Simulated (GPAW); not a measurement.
## CdO (Monteponite): optical spectrum from first principles

Aim: the dielectric function of CdO (Monteponite), and the optical constants that follow from it.

Main program and level: GPAW 26.7.0; DFT, PBE, plane-wave PAW (GPAW data sets), scalar-relativistic, RPA, optical limit.

Report form: the programs' logs are mostly left out.

## Step 1: Starting point

The structure is cubic, space group Fm-3m (No. 225). The conventional cell has a = 4.699 Å, b = 4.699 Å, c = 4.699 Å, α = 90.00°, β = 90.00°, γ = 90.00°. Nearest to Cd lie 6 O at 2.35 Å. Nearest to O lie 6 Cd at 2.35 Å. Farther neighbours and most contacts between anions are not listed.

Structure file:

```
Cd O
1.0
     0.00000    2.34950    2.34950
     2.34950    0.00000    2.34950
     2.34950    2.34950    0.00000
Cd O
1 1
Direct
  0.00000 0.00000 0.00000
  0.50000 0.50000 0.50000
```

## Step 2: Ground state

First the ground state: is it a metal or has it a gap?

This step: DFT, PBE, plane-wave PAW (GPAW data sets), scalar-relativistic, ground state (GPAW 26.7.0).

Contents of gs.py:

```python
from ase import Atoms
from ase.dft.bandgap import bandgap
from gpaw import GPAW, PW, FermiDirac

atoms = Atoms(['Cd', 'O'],
              cell=[[0.000000000000, 2.349500000000, 2.349500000000],
                    [2.349500000000, 0.000000000000, 2.349500000000],
                    [2.349500000000, 2.349500000000, 0.000000000000]],
              scaled_positions=[[0.000000000000, 0.000000000000, 0.000000000000],
                                [0.500000000000, 0.500000000000, 0.500000000000]],
              pbc=[True, True, True])
atoms.calc = GPAW(mode=PW(500), xc='PBE', kpts={'size': (8, 8, 8), 'gamma': True},
                  occupations=FermiDirac(0.05), maxiter=150, txt='gs.txt')
print('energy (eV)', atoms.get_potential_energy())
print('Fermi level (eV)', atoms.calc.get_fermi_level())
print('valence electrons', atoms.calc.get_number_of_electrons())
print('gap (eV)', bandgap(atoms.calc, output=None)[0])
print('direct gap (eV)', bandgap(atoms.calc, direct=True, output=None)[0])
atoms.calc.write('gs.gpw')
```

On the command line:

```sh
> OMP_NUM_THREADS=1 python gs.py
```

Wall time 5.6 s (1 thread of Arm Neoverse V2, shared host); peak memory 0.13 GiB.

This step gave:

| Item | Value |
| --- | --- |
| energy | -7.720 eV |
| Fermi energy | 6.567 eV |
| electrons | 18 |

There are states at the Fermi level within the smearing, so the occupations stay smeared and the carriers get a Drude term.

## Step 3: Bands for the response

At the fixed density, many empty bands are solved on the mesh of the response, since the spectrum sums over them.

This step: DFT, PBE, plane-wave PAW (GPAW data sets), scalar-relativistic, bands at fixed density (GPAW 26.7.0).

Contents of nscf.py:

```python
from ase.dft.bandgap import bandgap
from gpaw import GPAW, FermiDirac

calc = GPAW('gs.gpw').fixed_density(kpts={'size': (13, 13, 13), 'gamma': True}, nbands=30, convergence={'bands': 24},
                                    occupations=FermiDirac(0.05), txt='nscf.txt')
print('gap (eV)', bandgap(calc, output=None)[0])
print('direct gap (eV)', bandgap(calc, direct=True, output=None)[0])
print('top band over the Fermi level (eV)', min(calc.get_eigenvalues(kpt=k)[23] for k in range(len(calc.get_ibz_k_points()))) - calc.get_fermi_level())
calc.write('full.gpw', mode='all')
```

On the command line:

```sh
> OMP_NUM_THREADS=1 python nscf.py
```

The job ended after 27 s (1 thread; peak memory 0.17 GiB).

## Step 4: Dielectric function, RPA

Transitions between filled and empty bands, summed over the zone, give the optical response, so mesh, band count and broadening shape it.

The induced potential is part of this response.

This step: DFT, PBE, plane-wave PAW (GPAW data sets), scalar-relativistic, RPA, optical limit (GPAW 26.7.0).

Contents of df.py:

```python
from gpaw.response.df import DielectricFunction

df = DielectricFunction('full.gpw', frequencies={'type': 'nonlinear', 'domega0': 0.03, 'omega2': 8},
                        ecut=50,
                        eta=0.15,
                        nbands=24,
                        rate=0.05,
                        txt='df.txt')
for direction in ['x', 'z']:
    df.get_dielectric_function(xc='RPA', direction=direction, filename=f'df_{direction}.csv')
```

On the command line:

```sh
> OMP_NUM_THREADS=1 python df.py
```

It took 6.8 s on 1 thread; peak memory 0.22 GiB.

The Im ε, E ∥ x or z has structure finer than the step of the table below, so its rows give means over 0.5 eV, whole bins alone (the curve runs from 0.305 to 14.0 eV). Peaks (eV: height): 2.62: 4.01, 3.22: 4.19, 4.29: 4.56, 6.60: 5.39, 8.33: 3.83, 8.89: 3.84, 11.79: 4.05.

Sum at mesh points, not converged in k. Table of Im ε, E ∥ x or z by photon energy; means over each step:

| photon energy (eV) | Im ε, E ∥ x or z |
| --- | --- |
| 1.0 | 0.442 |
| 1.5 | 1.82 |
| 2.0 | 2.30 |
| 2.5 | 3.44 |
| 3.0 | 3.22 |
| 3.5 | 3.79 |
| 4.0 | 4.12 |
| 4.5 | 4.44 |
| 5.0 | 3.92 |
| 5.5 | 3.24 |
| 6.0 | 3.40 |
| 6.5 | 4.90 |
| 7.0 | 3.48 |
| 7.5 | 2.71 |
| 8.0 | 3.13 |
| 8.5 | 3.43 |
| 9.0 | 3.37 |
| 9.5 | 2.28 |
| 10.0 | 1.93 |
| 10.5 | 2.60 |
| 11.0 | 2.46 |
| 11.5 | 3.32 |
| 12.0 | 3.69 |
| 12.5 | 3.26 |
| 13.0 | 3.52 |
| 13.5 | 2.50 |

Values under 1 per cm are given as 1; sum at mesh points, not converged in k. Table of absorption coefficient, E ∥ x or z by photon energy:

| photon energy (eV) | absorption coefficient, E ∥ x or z (1/cm) |
| --- | --- |
| 0.5 | 17381 |
| 1.0 | 8175 |
| 1.5 | 63086 |
| 2.0 | 1.0e5 |
| 2.5 | 1.8e5 |
| 3.0 | 1.7e5 |
| 3.5 | 2.6e5 |
| 4.0 | 3.6e5 |
| 4.5 | 4.7e5 |
| 5.0 | 5.5e5 |
| 5.5 | 4.6e5 |
| 6.0 | 4.9e5 |
| 6.5 | 8.0e5 |
| 7.0 | 7.5e5 |
| 7.5 | 6.1e5 |
| 8.0 | 7.1e5 |
| 8.5 | 9.3e5 |
| 9.0 | 1.1e6 |
| 9.5 | 8.6e5 |
| 10.0 | 6.7e5 |
| 10.5 | 9.3e5 |
| 11.0 | 9.0e5 |
| 11.5 | 1.1e6 |
| 12.0 | 1.5e6 |
| 12.5 | 1.5e6 |
| 13.0 | 1.8e6 |
| 13.5 | 1.8e6 |

The Im ε, E ∥ x or z has structure finer than the step of the table below, so its rows give means over 0.5 eV, whole bins alone (the curve runs from 0.305 to 14.0 eV). Peaks (eV: height): without local fields 2.62: 3.95, 3.22: 4.13, 4.79: 4.55, 6.60: 5.62, 8.33: 4.14, 8.89: 3.95, 11.71: 4.61; with local fields 2.62: 4.01, 3.22: 4.19, 4.29: 4.56, 6.60: 5.39, 8.33: 3.83, 8.89: 3.84, 11.79: 4.05.

Sum at mesh points, not converged in k. The Im ε, E ∥ x or z by photon energy; means over each step:

| photon energy (eV) | without local fields | with local fields |
| --- | --- | --- |
| 1.0 | 0.439 | 0.442 |
| 1.5 | 1.80 | 1.82 |
| 2.0 | 2.28 | 2.30 |
| 2.5 | 3.39 | 3.44 |
| 3.0 | 3.18 | 3.22 |
| 3.5 | 3.73 | 3.79 |
| 4.0 | 4.07 | 4.12 |
| 4.5 | 4.41 | 4.44 |
| 5.0 | 3.94 | 3.92 |
| 5.5 | 3.32 | 3.24 |
| 6.0 | 3.59 | 3.40 |
| 6.5 | 5.17 | 4.90 |
| 7.0 | 3.59 | 3.48 |
| 7.5 | 2.85 | 2.71 |
| 8.0 | 3.42 | 3.13 |
| 8.5 | 3.63 | 3.43 |
| 9.0 | 3.42 | 3.37 |
| 9.5 | 2.35 | 2.28 |
| 10.0 | 2.12 | 1.93 |
| 10.5 | 2.94 | 2.60 |
| 11.0 | 2.85 | 2.46 |
| 11.5 | 3.93 | 3.32 |
| 12.0 | 3.96 | 3.69 |
| 12.5 | 3.36 | 3.26 |
| 13.0 | 3.45 | 3.52 |
| 13.5 | 2.39 | 2.50 |

The loss function −Im 1/ε at q → 0, E ∥ x or z has structure finer than the step of the table below, so its rows give means over 0.5 eV, whole bins alone (the curve runs from 0.305 to 14.0 eV). Peaks (eV: height): 0.43: 0.579, 5.12: 0.204, 7.32: 0.296, 9.62: 0.385.

Sum at mesh points, not converged in k. Loss function −Im 1/ε at q → 0, E ∥ x or z against energy loss; means over each step:

| energy loss (eV) | loss function −Im 1/ε at q → 0, E ∥ x or z |
| --- | --- |
| 1.0 | 0.0130 |
| 1.5 | 0.0358 |
| 2.0 | 0.0496 |
| 2.5 | 0.0701 |
| 3.0 | 0.0745 |
| 3.5 | 0.0968 |
| 4.0 | 0.107 |
| 4.5 | 0.132 |
| 5.0 | 0.177 |
| 5.5 | 0.161 |
| 6.0 | 0.149 |
| 6.5 | 0.157 |
| 7.0 | 0.257 |
| 7.5 | 0.256 |
| 8.0 | 0.217 |
| 8.5 | 0.241 |
| 9.0 | 0.281 |
| 9.5 | 0.380 |
| 10.0 | 0.324 |
| 10.5 | 0.264 |
| 11.0 | 0.277 |
| 11.5 | 0.211 |
| 12.0 | 0.260 |
| 12.5 | 0.301 |
| 13.0 | 0.278 |
| 13.5 | 0.370 |

The reflectivity at normal incidence, E ∥ x or z has structure finer than the step of the table below, so its rows give means over 0.25 eV, whole bins alone (the curve runs from 0.305 to 14.0 eV). Peaks (eV: height): 2.394: 22.9, 3.139: 23.0, 6.656: 26.9, 8.392: 20.5, 9.023: 22.8, 13.254: 32.8.

Sum at mesh points, not converged in k. Table of reflectivity at normal incidence, E ∥ x or z by photon energy; means over each step:

photon energy (eV), reflectivity at normal incidence, E ∥ x or z (%) and a bar from the least value:
```
     0.50       11.3 ##
     0.75       13.5 #####
     1.00       17.3 ##########
     1.25       20.2 ##############
     1.50       22.1 #################
     1.75       20.4 ###############
     2.00       20.6 ###############
     2.25       21.4 ################
     2.50       22.8 ##################
     2.75       19.7 ##############
     3.00       21.1 ###############
     3.25       22.2 #################
     3.50       20.4 ###############
     3.75       21.2 ################
     4.00       21.6 ################
     4.25       22.1 #################
     4.50       21.7 ################
     4.75       21.7 ################
     5.00       20.3 ##############
     5.25       16.2 #########
     5.50       17.0 ##########
     5.75       17.7 ###########
     6.00       17.1 ##########
     6.25       20.7 ###############
     6.50       24.4 ####################
     6.75       24.8 #####################
     7.00       19.2 #############
     7.25       17.0 ##########
     7.50       13.7 #####
     7.75       15.5 ########
     8.00       15.9 ########
     8.25       18.6 ############
     8.50       19.0 #############
     8.75       18.4 ############
     9.00       22.1 #################
     9.25       18.2 ############
     9.50       14.4 ######
     9.75       12.2 ###
    10.00        9.8 
    10.25       11.7 ###
    10.50       14.5 ######
    10.75       13.9 ######
    11.00       13.1 #####
    11.25       13.2 #####
    11.50       17.3 ##########
    11.75       21.8 ################
    12.00       22.8 ##################
    12.25       22.3 #################
    12.50       22.2 #################
    12.75       22.2 #################
    13.00       27.0 ########################
    13.25       31.8 ##############################
    13.50       30.1 ############################
    13.75       29.5 ###########################
```

At chosen wavelengths:

| wavelength (nm) | n | k | R (%) | 1/α |
| --- | --- | --- | --- | --- |
| 1064 | 2.55 | 0.103 | 19.2 | 821 nm |
| 532 | 2.69 | 0.538 | 22.6 | 79 nm |
| 450 | 2.29 | 0.696 | 19.0 | 51 nm |
| 405 | 2.61 | 0.668 | 22.5 | 48 nm |
| 365 | 2.32 | 0.800 | 20.4 | 36 nm |
| 308 | 2.33 | 0.905 | 21.7 | 27 nm |
| 248 | 1.89 | 1.081 | 20.6 | 18 nm |

In reflection the computed colour is grey: x = 0.309, y = 0.339, luminous reflectivity 21 %.

## Step 5: Results

At this level (PBE, RPA) CdO is a metal. The mesh is too coarse to trust the carriers' weight, the reflectivity or the colour to better than tens of per cent. In reflection the computed colour is grey: x = 0.309, y = 0.339, luminous reflectivity 21 %. The carriers' damping of 0.05 eV is typed, not computed; it shapes the response at the lowest energies. In this version of GPAW the matrix elements of the optical limit are incomplete, which can lower ε − 1 by up to a tenth where first-row anions or d states rule, and shift it by more in d metals. GPAW's carrier term has the form −ωp²/(ω + i·rate)², which damps like twice the rate and fails at low energy, so the curves leave the lowest energies out. The sum runs over mesh points 0.18 Å⁻¹ apart with no interpolation, so peaks are partly noise of the mesh, and the Drude plasma energy, a sum over the Fermi surface, isn't converged.

[Machine, clock and banner lines and Python warnings are left out of the logs.]

[Logs are printed without paths, hosts, clocks, repeated set-up lines and the standing remarks that a program may print on its own settings, such as how far it seeks lower states.]

[Hosts, paths, dates, database ids (printed as entryN), source tags and the programs' standing remarks are cut or masked in the printed files.]
